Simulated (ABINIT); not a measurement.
K2NaScF6 (Fm-3m), treated twice.

The structure is cubic, space group Fm-3m (No. 225). The conventional cell has a = 8.472 Å, b = 8.472 Å, c = 8.472 Å, α = 90.00°, β = 90.00°, γ = 90.00°. Nearest to K lie 12 F at 3.00 Å. Nearest to Na lie 6 F at 2.25 Å. Nearest to Sc lie 6 F at 1.98 Å. F has 1 Sc at 1.98 Å and 1 Na at 2.25 Å and 4 K at 3.00 Å nearest. Farther neighbours and most contacts between anions are not listed.

```
K Na Sc F
1.0
     0.00000    4.23585    4.23585
     4.23585    0.00000    4.23585
     4.23585    4.23585    0.00000
K Na Sc F
2 1 1 6
Direct
  0.25000 0.25000 0.25000
  0.75000 0.75000 0.75000
  0.50000 0.50000 0.50000
  0.00000 0.00000 0.00000
  0.76580 0.23420 0.23420
  0.23420 0.76580 0.23420
  0.23420 0.76580 0.76580
  0.76580 0.23420 0.76580
  0.23420 0.23420 0.76580
  0.76580 0.76580 0.23420
```

The cell and positions come from the Crystallography Open Database and are kept as given unless a step says otherwise.

The first (ABINIT, G0W0 on LDA, norm-conserving files, 2×2×2 mesh, 225 bands, screening to 130.6 eV, Godby-Needs plasmon pole) moved the gap on the mesh from 6.65 eV to 10.41 eV.

Question: What gap does the second give (ABINIT, evGW0 on LDA, norm-conserving files, 2×2×2 mesh, 225 bands, screening to 130.6 eV, Godby-Needs plasmon pole, carried to self-consistency)?

10.91 eV, that is +0.50 eV from the first. Updating the levels in G widens the gap a little.

The 2×2×2 mesh is coarse for this cell, which bears on the long-range parts of exchange and screening.

Measured cost of this study's runs, whether or not they are used above (ABINIT, LDA, K2NaScF6, 10 atoms, cutoff 38 Ha), on shared hosts:

| run | k-mesh | bands | screening cutoff | frequencies | hardware | runs | wall time |
| --- | --- | --- | --- | --- | --- | --- | --- |
| SCF | 4×4×4 | – | – | – | 4 MPI ranks of Arm Neoverse V1 | 1 | 71 s |
| states at fixed density | 2×2×2 | 247 | – | – | 3 MPI ranks of Arm Neoverse V1 | 1 | 2.5 min |
| screening | 2×2×2 | 225 | 4.8 Ha | plasmon pole | 4 MPI ranks of Arm Neoverse V1 | 1 | 2 min |
| G0W0 self-energy | 2×2×2 | 225 | 4.8 Ha | plasmon pole | 4 MPI ranks of Arm Neoverse V1 | 1 | 23 s |
| evGW0 self-energy, one cycle | 2×2×2 | 225 | 4.8 Ha | plasmon pole | 4 MPI ranks of Arm Neoverse V1 | 3 | 4.1 to 4.2 min each |

Each time is that of one step. Some steps read the files of earlier runs, which need not all be listed here.

[Paths, hosts, dates, memory and timing lines, banners, echoed tables and standing remarks are left out of the program output.]

[Logs are printed without paths, hosts, clocks, repeated set-up lines and the standing remarks that a program may print on its own settings, such as how far it seeks lower states.]

[Runs of the session that timed out or met a known fault of the program may be left out.]

[Hosts, paths, dates, database ids (printed as entryN), source tags and the programs' standing remarks are cut or masked in the printed files.]

[G0W0 gaps are taken among the corrected bands and points alone; a level outside them can change the order at an edge.]

[Where the unnamed code stands beside ABINIT at settings called matched, ABINIT's density can come from a denser mesh and the files from another edition; pairs whose starting gaps differed by over 0.03 eV were left out, so agreement reads better than it is.]
